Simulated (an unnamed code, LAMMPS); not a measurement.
# Liquid K(F,Br) at 930 K (94 atoms): a short ab initio trajectory

How do the atoms of liquid K(F,Br) at 930 K (94 atoms) move, and what local order do they keep?

Main program and level: unnamed code; Kohn-Sham DFT, PBE, PAW (set soft_2), plane waves.

## Step 1: Set-up

The cell holds 94 atoms: 47 K, 18 F and 29 Br. Its edges and angles: a = 15.225 Å, b = 15.225 Å, c = 15.225 Å, α = 90.0°, β = 90.0°, γ = 90.0°. 94 atoms (47 K, 18 F, 29 Br) placed at random at 2.12 g/cm³, melted at 1800 K for 10 ps at fixed volume with the Lennard-Jones and Coulomb ion parameters for SPC/E (Joung and Cheatham, J. Phys. Chem. B 112, 9020 (2008)), full charges. Snapshot at the end of a hold of 20 ps at 930 K and fixed volume.

Limits known from the start: The network of bonds at the start is that of the classical potential that made the cell, and needn't be the one that DFT or experiment would give. The ion parameters were fitted for water, not for melts, so the starting structure of this cell may lie well off the real melt's. The Brillouin zone is sampled at Γ only, in a cell whose shortest periodic width is 15 Å.

## Step 2: The classical run that made the cell

A classical potential makes the cell.

This step: classical MD, Lennard-Jones and Coulomb ion parameters for SPC/E (Joung and Cheatham, J. Phys. Chem. B 112, 9020 (2008)), full charges (LAMMPS 22 Jul 2025 - Update 4).

Contents of in.lmp:

```
# melt-quench of K47F18Br29
units metal
atom_style charge
boundary p p p
region box block 0 15.2246 0 15.2246 0 15.2246
create_box 3 box
mass 1 39.0983   # K
mass 2 18.9984   # F
mass 3 79.9040   # Br
create_atoms 1 random 47 495313 NULL overlap 2.2 maxtry 2000
create_atoms 2 random 18 495320 NULL overlap 2.2 maxtry 2000
create_atoms 3 random 29 495327 NULL overlap 2.2 maxtry 2000
pair_style lj/cut/coul/long 9.0
pair_modify mix arithmetic tail yes
pair_coeff 1 1 0.018634 2.8384   # K
pair_coeff 2 2 0.000321 4.0215   # F
pair_coeff 3 3 0.001169 4.9017   # Br
set type 1 charge 1
set type 2 charge -1
set type 3 charge -1
kspace_style pppm 1.0e-4
neigh_modify delay 0 every 1 check yes
thermo_style custom step time temp pe press density
thermo_modify norm yes
timestep 0.002
thermo 100
min_style cg
minimize 1e-4 1e-4 200 2000
reset_timestep 0
velocity all create 1800 495314 mom yes dist gaussian
fix lim all nve/limit 0.05
fix lan all langevin 1800 1800 0.2 495315 zero yes
thermo 500
run 1000 post no
# [... 10 lines left out ...]
compute msd all msd com yes
thermo 2500
fix md all nvt temp 930 930 0.2
run 10000 post no
print "== T930: mean square displacement over the hold $(c_msd[4]:%.2f) A^2"
unfix md
uncompute msd
write_dump all custom T930.dump id type xs ys zs modify sort id
```

Started as:

```bash
$ lmp -in in.lmp -log none -nocite
```

Numbers of over 12 decimals in the logs are rounded to 6 here.

The program printed:

```text
LAMMPS (22 Jul 2025 - Update 4)
Created orthogonal box = (0 0 0) to (15.2246 15.2246 15.2246)
Created 47 atoms
Created 18 atoms
Created 29 atoms
PPPM initialization ...
  G vector (1/distance) = 0.30551746
  grid = 10 10 10
  estimated relative force accuracy = 7.9972722e-05
   Step          Time           Temp          PotEng         Press         Density
         0   0              0              2.3737931      617885.64      2.116
       100   0.2            0             -3.6877668     -3082.7153      2.116
       101   0.202          0             -3.6880208     -3080.0995      2.116
Loop for 101 steps with 94 atoms
Minimization stats:
  Stopping criterion = energy tolerance
  Energy initial, next-to-last, final =
      2.37379308166915  -3.68776682971462  -3.68802079311136
  Force two-norm initial, final = 603.98222 0.45401651
  Iterations, force evaluations = 101 121
[... 8 lines left out ...]
      2499   4.998          2058.7465     -3.44653        12066.372      2.116
      3332   6.664          1609.1981     -3.4611147      9716.817       2.116
      4165   8.33           1920.811      -3.4540595      15770.467      2.116
      4998   9.996          1843.8405     -3.3981391      28939.947      2.116
[... 2 lines left out ...]
Loop for 5000 steps with 94 atoms
   Step          Time           Temp          PotEng         Press         Density
[... 5 lines left out ...]
Loop for 2500 steps with 94 atoms
   Step          Time           Temp          PotEng         Press         Density
[... 2 lines left out ...]
     12500   25             735.65331     -3.6005549      1295.2005      2.116
     15000   30             1002.0871     -3.5834499     -532.21046      2.116
     17500   35             942.78549     -3.6008161     -1077.2648      2.116
     18500   37             917.40398     -3.5864324      3111.7695      2.116
Loop for 10000 steps with 94 atoms
== T930: mean square displacement over the hold 17.70 A^2
```

## Step 3: Dynamics started at 900 K

A Langevin thermostat couples each atom to a heat bath, at the price of damped dynamics. The time step is 1.0 fs.

Contents of input.yaml:

```yaml
crystal:
  lattice:
    - [15.2246, 0.0, 0.0]
    - [0.0, 15.2246, 0.0]
    - [0.0, 0.0, 15.2246]
  atoms:
    - { symbol: K, position: [0.50621, 0.28824, 0.48852] }
    - { symbol: K, position: [0.86433, 0.66925, 0.48783] }
    - { symbol: K, position: [0.43738, 0.38436, 0.12914] }
    - { symbol: K, position: [0.95309, 0.29772, 0.16028] }
    - { symbol: K, position: [0.07677, 0.29544, 0.68544] }
    - { symbol: K, position: [0.76969, 0.05058, 0.84636] }
    - { symbol: K, position: [0.84228, 0.62699, 0.173] }
    - { symbol: K, position: [0.00134, 0.90089, 0.02095] }
    - { symbol: K, position: [0.50457, 0.61899, 0.12667] }
    - { symbol: K, position: [0.90212, 0.334, 0.5155] }
    - { symbol: K, position: [0.6255, 0.7061, 0.2962] }
    - { symbol: K, position: [0.71635, 0.4424, 0.32319] }
    - { symbol: K, position: [0.07573, 0.64877, 0.70184] }
    - { symbol: K, position: [0.78188, 0.37254, 0.76957] }
    - { symbol: K, position: [0.34627, 0.68235, 0.28248] }
    - { symbol: K, position: [0.93928, 0.43528, 0.93001] }
    - { symbol: K, position: [0.69315, 0.44536, 0.08269] }
    - { symbol: K, position: [0.34283, 0.87667, 0.03866] }
    - { symbol: K, position: [0.19927, 0.38003, 0.35408] }
    - { symbol: K, position: [0.15167, 0.91578, 0.82362] }
    - { symbol: K, position: [0.582, 0.20743, 0.9551] }
    - { symbol: K, position: [0.32389, 0.66525, 0.84178] }
    - { symbol: K, position: [0.9248, 0.94116, 0.68254] }
    - { symbol: K, position: [0.34967, 0.10938, 0.03858] }
    - { symbol: K, position: [0.99117, 0.13855, 0.90079] }
    - { symbol: K, position: [0.98476, 0.499, 0.31589] }
    - { symbol: K, position: [0.20371, 0.29178, 0.88081] }
    - { symbol: K, position: [0.59573, 0.60052, 0.55397] }
    - { symbol: K, position: [0.74255, 0.17869, 0.22451] }
    - { symbol: K, position: [0.86708, 0.6712, 0.88144] }
    - { symbol: K, position: [0.90593, 0.91304, 0.28118] }
    - { symbol: K, position: [0.08089, 0.79442, 0.30714] }
    - { symbol: K, position: [0.63088, 0.81236, 0.83992] }
    - { symbol: K, position: [0.61849, 0.90338, 0.07699] }
    - { symbol: K, position: [0.44092, 0.4805, 0.88346] }
    - { symbol: K, position: [0.13294, 0.70011, 0.10114] }
    - { symbol: K, position: [0.2956, 0.81314, 0.56594] }
    - { symbol: K, position: [0.28969, 0.52354, 0.52218] }
    - { symbol: K, position: [0.11464, 0.19144, 0.38243] }
    - { symbol: K, position: [0.51735, 0.01843, 0.69475] }
    - { symbol: K, position: [0.70809, 0.12667, 0.58584] }
    - { symbol: K, position: [0.37795, 0.12734, 0.33097] }
    - { symbol: K, position: [0.45651, 0.93673, 0.3062] }
    - { symbol: K, position: [0.19264, 0.97433, 0.18042] }
    - { symbol: K, position: [0.36799, 0.29844, 0.7156] }
    - { symbol: K, position: [0.08898, 0.08307, 0.59594] }
    - { symbol: K, position: [0.69642, 0.87185, 0.54209] }
    - { symbol: F, position: [0.79668, 0.51266, 0.91971] }
    - { symbol: F, position: [0.24324, 0.78526, 0.19112] }
    - { symbol: F, position: [0.55296, 0.41391, 0.01349] }
    - { symbol: F, position: [0.04656, 0.25201, 0.52656] }
    - { symbol: F, position: [0.69057, 0.7256, 0.4622] }
    - { symbol: F, position: [0.7961, 0.35874, 0.20262] }
    - { symbol: F, position: [0.18943, 0.96276, 0.00218] }
    - { symbol: F, position: [0.22971, 0.69205, 0.66553] }
    - { symbol: F, position: [0.95227, 0.97143, 0.84545] }
    - { symbol: F, position: [0.04083, 0.29748, 0.87512] }
    - { symbol: F, position: [0.02748, 0.33238, 0.30476] }
    - { symbol: F, position: [0.35929, 0.00838, 0.17294] }
    - { symbol: F, position: [0.02802, 0.87588, 0.18413] }
    - { symbol: F, position: [0.67786, 0.58537, 0.18065] }
    - { symbol: F, position: [0.93071, 0.69058, 0.31353] }
    - { symbol: F, position: [0.83282, 0.50782, 0.414] }
    - { symbol: F, position: [0.48351, 0.762, 0.21361] }
    - { symbol: F, position: [0.6938, 0.98395, 0.69569] }
    - { symbol: Br, position: [0.5237, 0.04752, 0.49225] }
    - { symbol: Br, position: [0.42459, 0.67724, 0.48204] }
    - { symbol: Br, position: [0.57922, 0.0086, 0.89848] }
    - { symbol: Br, position: [0.46658, 0.49051, 0.69521] }
    - { symbol: Br, position: [0.89484, 0.16705, 0.70346] }
    - { symbol: Br, position: [0.18001, 0.12116, 0.7619] }
    - { symbol: Br, position: [0.22408, 0.20034, 0.20915] }
    - { symbol: Br, position: [0.54428, 0.15776, 0.14139] }
    - { symbol: Br, position: [0.46896, 0.44266, 0.32981] }
    - { symbol: Br, position: [0.92266, 0.07509, 0.11531] }
    - { symbol: Br, position: [0.25564, 0.97865, 0.38473] }
    - { symbol: Br, position: [0.88806, 0.98377, 0.4894] }
    - { symbol: Br, position: [0.09144, 0.86665, 0.5885] }
    [... 10 atom lines left out ...]
    - { symbol: Br, position: [0.91768, 0.48187, 0.67117] }
    - { symbol: Br, position: [0.31028, 0.56459, 0.08973] }
    - { symbol: Br, position: [0.15162, 0.58652, 0.38874] }
    - { symbol: Br, position: [0.79455, 0.74996, 0.69678] }
    - { symbol: Br, position: [0.00982, 0.51968, 0.09704] }
    - { symbol: Br, position: [0.57045, 0.2206, 0.71068] }
kpoints:
  mp_grid: { grid: [1, 1, 1] }
hamiltonian:
  xc: pbe
scf:
  occupations: { method: fermi_dirac, width: 0.078 }
output:
  forces: true
md:
  timestep: 1.0
  n_steps: 51
  ensemble: nvt_langevin
  temperature: 900
  initial_velocities: maxwell_boltzmann
  seed: 4912
```

Started as:

```bash
$ dft run input.yaml --threads 4 --pin off --max-ram 8192MiB --backend cpu --events-out ev --progress --plain --runs-dir out
```

The program printed:

```text
Warning: md: disabling space-group detection — thermal motion breaks the input geometry's symmetry, so no spatial operation reduces the k-mesh or symmetrises the density; time reversal is kept, so that k and −k are solved as one point where they differ and the mesh holds both, and exact exchange and, on two spinor components, a DFT+U term hold to it where the run has them: [...]
Engine: dft, aarch64-unknown-linux-gnu
Pseudopotentials: kind: paw
Pseudopotential: K, paw, valence charge 9, recommended cutoff 420 eV (normal), K.paw
Pseudopotential: F, paw, valence charge 7, recommended cutoff 420 eV (normal), F.paw
Pseudopotential: Br, paw, valence charge 7, recommended cutoff 420 eV (normal), Br.paw
Functional definition: PBE
  parameter kappa = 0.804
  parameter beta = 0.066725
  exchange = pbe_x(kappa = kappa, mu = beta*pi^2/3)
  correlation = pbe_c(beta = beta)
Crystal: 94 atoms, lattice volume = 3528.886 Å³
Basis set: ecut = 420 eV, 68891 PW (Γ), exchange–correlation on 216×216×216 points (8 copies of the dense FFT grid, shifted against one another)
Bands: 470, of which v1, the nominal top of the filled ones, is band 376 counted from 1 (375 counted from 0)
Symmetry: 1 space group operations
k-points: 1
Non-local potential: K, projectors of the file, l = 0: 3, l = 1: 2, l = 2: 2
Non-local potential: F, projectors of the file, l = 0: 2, l = 1: 2, l = 2: 1
Non-local potential: Br, projectors of the file, l = 0: 2, l = 1: 2, l = 2: 2
PAW form: soft (Blöchl's): semilocal exchange-correlation on the pseudo side does not see the compensation charge
PAW one-centre angular grid: K, 110 points (default); XC on 64 Gauss nodes
PAW one-centre angular grid: F, 110 points (default); XC on 64 Gauss nodes
PAW one-centre angular grid: Br, 110 points (default); XC on 64 Gauss nodes
Initial density: superposition of atomic densities (neutral atoms: chi_scale 0, normalization atom), corrected by the library's trained network
Initial wavefunctions: pseudopotential atomic-orbital guess
Functional: x = pbe(κ = 0.804, μ = 0.219515), c = pbe(β = 0.066725)
SCF iter   1: F=—  HF=-167672.294349 eV  |F-HF|=—  |Δ(HF+E_count)|=         —  Δρ=7.75e-4  dr2=7.74e-2  ethr=1.77e-3  ⟨swp⟩=9.0  Hψ=2118  notcnv=0  defer=26
preconditioner: auto → Resta (q_TF=auto, 2.109 Å⁻¹)  ε∞=2.4  [insulator: Δε(μ)=3.056 eV  Ē_g=13.213 eV  σ=0.078 eV  W_gap=1.00  n_scr=586 (ndim 8)  ℏωp=15.6 eV  f_vac=0.229  D(μ)=0.00/eV (n_scr^D=0)  ε∞_Penn≈2.4]
SCF iter   2: F=—  HF=-167672.289646 eV  |F-HF|=—  |Δ(HF+E_count)|=   4.70e-3  Δρ=3.91e-4  dr2=1.69e-2  ethr=1.03e-5  ⟨swp⟩=2.0  Hψ=852  notcnv=0  defer=49
SCF iter   3: F=—  HF=-167672.288152 eV  |F-HF|=—  |Δ(HF+E_count)|=   1.49e-3  Δρ=3.34e-4  dr2=4.46e-3  ethr=2.24e-6  ⟨swp⟩=2.0  Hψ=710  notcnv=0  defer=49
SCF iter   4: F=—  HF=-167672.287555 eV  |F-HF|=—  |Δ(HF+E_count)|=   5.97e-4  Δρ=1.66e-4  dr2=9.65e-4  ethr=5.93e-7  ⟨swp⟩=2.0  Hψ=710  notcnv=0  defer=49
SCF iter   5: F=—  HF=-167672.287472 eV  |F-HF|=—  |Δ(HF+E_count)|=   8.39e-5  Δρ=3.21e-5  dr2=5.77e-5  ethr=1.28e-7  ⟨swp⟩=2.0  Hψ=710  notcnv=0  defer=49
SCF iter   6: F=—  HF=-167672.291577 eV  |F-HF|=—  |Δ(HF+E_count)|=   4.11e-3  Δρ=1.63e-5  dr2=8.84e-6  ethr=7.67e-9  ⟨swp⟩=2.0  Hψ=734  notcnv=0  defer=49
SCF iter   7: F=—  HF=-167672.291582 eV  |F-HF|=—  |Δ(HF+E_count)|=   5.40e-6  Δρ=1.41e-5  dr2=4.64e-6  ethr=1.18e-9  ⟨swp⟩=2.0  Hψ=712  notcnv=0  defer=49
SCF iter   8: F=—  HF=-167672.291581 eV  |F-HF|=—  |Δ(HF+E_count)|=   5.17e-7  Δρ=1.97e-6  dr2=1.44e-7  ethr=6.16e-10  ⟨swp⟩=2.0  Hψ=712  notcnv=0  defer=49
SCF iter   9: F=-167672.291582 eV  HF=-167672.291582 eV  |F-HF|=4.05e-9  |Δ(HF+E_count)|=   2.37e-7  Δρ=8.67e-7  dr2=2.09e-8  ethr=1.25e-11  ⟨swp⟩=4.0  Hψ=1363  notcnv=0
SCF 1 converged in 9 iterations: F = -167672.291582 eV  dr2 = 2.09e-8
  greatest PAW one-centre occupation: 0.988 electrons in one spin orbital (limit 2), on the K atom at site 26 (counted from 0), in its partial waves of l = 0
md step     0: t =     0.00 fs  T =   890.4 K  F+E_penalty+E_count = -167672.29158170 eV  E_kin = 10.819062 eV  (9 SCF iters)
[... from here on, the SCF cycles and remarks between the steps are left out ...]
md step     1: t =     1.00 fs  T =   875.1 K  F+E_penalty+E_count = -167672.26564199 eV  E_kin = 10.632382 eV  (8 SCF iters)
md step     2: t =     2.00 fs  T =   860.4 K  F+E_penalty+E_count = -167672.23609288 eV  E_kin = 10.454334 eV  (8 SCF iters)
md step     3: t =     3.00 fs  T =   848.9 K  F+E_penalty+E_count = -167672.20223495 eV  E_kin = 10.314250 eV  (8 SCF iters)
md step     4: t =     4.00 fs  T =   850.4 K  F+E_penalty+E_count = -167672.16568448 eV  E_kin = 10.332761 eV  (8 SCF iters)
md step     5: t =     5.00 fs  T =   828.2 K  F+E_penalty+E_count = -167672.12671274 eV  E_kin = 10.063455 eV  (5 SCF iters)
md step     6: t =     6.00 fs  T =   829.2 K  F+E_penalty+E_count = -167672.08525636 eV  E_kin = 10.074853 eV  (5 SCF iters)
md step     7: t =     7.00 fs  T =   843.3 K  F+E_penalty+E_count = -167672.03833208 eV  E_kin = 10.246304 eV  (5 SCF iters)
md step     8: t =     8.00 fs  T =   836.2 K  F+E_penalty+E_count = -167671.98767864 eV  E_kin = 10.160770 eV  (5 SCF iters)
md step     9: t =     9.00 fs  T =   866.0 K  F+E_penalty+E_count = -167671.93900190 eV  E_kin = 10.521815 eV  (5 SCF iters)
md step    10: t =    10.00 fs  T =   845.2 K  F+E_penalty+E_count = -167671.89009595 eV  E_kin = 10.270080 eV  (8 SCF iters)
md step    11: t =    11.00 fs  T =   839.6 K  F+E_penalty+E_count = -167671.83492293 eV  E_kin = 10.201518 eV  (5 SCF iters)
md step    12: t =    12.00 fs  T =   859.4 K  F+E_penalty+E_count = -167671.77532507 eV  E_kin = 10.442268 eV  (5 SCF iters)
md step    13: t =    13.00 fs  T =   834.9 K  F+E_penalty+E_count = -167671.71562499 eV  E_kin = 10.144220 eV  (5 SCF iters)
md step    14: t =    14.00 fs  T =   804.2 K  F+E_penalty+E_count = -167671.65727289 eV  E_kin = 9.771919 eV  (5 SCF iters)
md step    15: t =    15.00 fs  T =   797.5 K  F+E_penalty+E_count = -167671.60269894 eV  E_kin = 9.690554 eV  (5 SCF iters)
md step    16: t =    16.00 fs  T =   780.3 K  F+E_penalty+E_count = -167671.55041019 eV  E_kin = 9.481408 eV  (5 SCF iters)
md step    17: t =    17.00 fs  T =   770.2 K  F+E_penalty+E_count = -167671.50188297 eV  E_kin = 9.358560 eV  (5 SCF iters)
md step    18: t =    18.00 fs  T =   760.4 K  F+E_penalty+E_count = -167671.45725492 eV  E_kin = 9.239008 eV  (5 SCF iters)
md step    19: t =    19.00 fs  T =   779.1 K  F+E_penalty+E_count = -167671.41579730 eV  E_kin = 9.466275 eV  (5 SCF iters)
md step    20: t =    20.00 fs  T =   780.0 K  F+E_penalty+E_count = -167671.37995254 eV  E_kin = 9.477660 eV  (8 SCF iters)
md step    21: t =    21.00 fs  T =   753.2 K  F+E_penalty+E_count = -167671.34805615 eV  E_kin = 9.152208 eV  (5 SCF iters)
md step    22: t =    22.00 fs  T =   752.6 K  F+E_penalty+E_count = -167671.31662369 eV  E_kin = 9.144491 eV  (5 SCF iters)
md step    23: t =    23.00 fs  T =   752.8 K  F+E_penalty+E_count = -167671.28578679 eV  E_kin = 9.147327 eV  (5 SCF iters)
[...]
md step    44: t =    44.00 fs  T =   766.1 K  F+E_penalty+E_count = -167671.15857876 eV  E_kin = 9.308220 eV  (5 SCF iters)
md step    45: t =    45.00 fs  T =   758.2 K  F+E_penalty+E_count = -167671.16314918 eV  E_kin = 9.212495 eV  (5 SCF iters)
md step    46: t =    46.00 fs  T =   787.5 K  F+E_penalty+E_count = -167671.16793125 eV  E_kin = 9.568886 eV  (5 SCF iters)
md step    47: t =    47.00 fs  T =   805.3 K  F+E_penalty+E_count = -167671.17217139 eV  E_kin = 9.784381 eV  (5 SCF iters)
md step    48: t =    48.00 fs  T =   814.5 K  F+E_penalty+E_count = -167671.17634741 eV  E_kin = 9.896953 eV  (5 SCF iters)
md step    49: t =    49.00 fs  T =   793.1 K  F+E_penalty+E_count = -167671.17818754 eV  E_kin = 9.637008 eV  (5 SCF iters)
md step    50: t =    50.00 fs  T =   790.6 K  F+E_penalty+E_count = -167671.18019338 eV  E_kin = 9.605654 eV  (8 SCF iters)
md step    51: t =    51.00 fs  T =   787.8 K  F+E_penalty+E_count = -167671.18802761 eV  E_kin = 9.572647 eV  (8 SCF iters)
SCF converged after 8 iterations
Free energy (F): -167671.188028 eV
Harris-Foulkes:  -167671.188028 eV  (|F-HF|=1.43e-9)
Internal energy: -167671.188028 eV  (E = F + TS)
E sigma→0 (E₀):  -167671.188028 eV
Fermi energy:    2.150109 eV
--- Per-component energies (eV) ---
  E_band       = -7448.234121
  E_kinetic    = 19542.363243
  E_local      = -59281.448638  (includes V_loc(G=0)·N_el)
  E_nonlocal   = 3946.314118
  E_hartree    = 21925.623754
  E_xc         = -15493.937674
  E_vxc        = -12635.540338  (∫ρ·V_xc dr)
  E_paw        = -105499.244613  (= ΣΔE_a)
  E_vpaw       = -2871.207534  (= ΣTr[D̂ρ^β])
  E_aug_tail   = 0.036804  (compensation charges beyond the density's cutoff)
  E_ewald      = -32810.895022
  E_smearing   = -0.000000  (= −TS)
  E_closure    = 0.000000  (closes the sum)
  Σ components = -167671.188028   (vs F -167671.188028, Δ=0.00e0)
--- Forces (eV/Å), atoms counted from 1 ---
  atom   1  K      0.07754787     0.08411854     0.04799660
  atom   2  K     -0.06297638    -0.50835227    -0.16602352
  atom   3  K     -0.32615104    -0.35137223     0.19460072
  atom   4  K     -0.01835885     0.92456093     0.40514862
  atom   5  K     -0.10029486     0.34744787     0.24509921
  atom   6  K      0.21225438    -0.12854015     0.27425483
  atom   7  K      0.05020697     0.27288070    -0.08037567
  atom   8  K      0.34950268     0.48084929    -0.15713883
  atom   9  K     -0.24086877     0.19756122    -0.14128770
  atom  10  K     -0.34163689     0.22397242    -0.15183056
  atom  11  K     -0.19203882     0.03049455     0.43790889
  atom  12  K     -0.20681419     0.28052541     0.29485460
  atom  13  K      0.44349795    -0.29882183    -1.08803161
  atom  14  K      0.06126749    -0.01937011     0.32495790
[...]
atom  93  Br     0.02153745     0.49394587     0.70688298
  atom  94  Br    -0.08855293     0.30436969     0.06628097
  max |Σ_I F_I| component: 3.04e-5 eV/Å
--- MD trajectory: 51 steps, t = 0.0 → 51.0 fs ---
  final state: T = 787.8 K   F+E_penalty+E_count = -167671.18802761 eV   E_kin = 9.572647 eV
```

It took 22 min on 4 threads of Arm Neoverse V2, shared host; peak memory 4.7 GiB; 86 min of CPU time.

Reading the cycles: dr2 is the Hartree energy of the density residual (eV), the measure of convergence; HF is the Harris–Foulkes estimate of the energy, which meets the free energy F at convergence.

The program notes that it switched symmetry off.

The trajectory, sampled:

```
time (fs)  T (K)  potential (meV/atom)
      0.0    890                   0.0
      3.0    849                   1.0
      7.0    843                   2.7
     10.0    845                   4.3
     14.0    804                   6.7
     17.0    770                   8.4
     20.0    780                   9.7
     24.0    753                  11.0
     27.0    776                  11.8
     31.0    713                  12.3
     34.0    716                  12.5
     37.0    715                  12.3
     41.0    733                  12.2
     44.0    766                  12.1
     48.0    815                  11.9
     51.0    788                  11.7
```

Mean square displacement from the first frame to the last: K 0.11 Å², F 0.16 Å², Br 0.041 Å².

[end of part 1 of 3]

[Logs are printed without paths, hosts, clocks, repeated set-up lines and the standing remarks that a program may print on its own settings, such as how far it seeks lower states.]

[Hosts, paths, dates, database ids (printed as entryN), source tags and the programs' standing remarks are cut or masked in the printed files.]
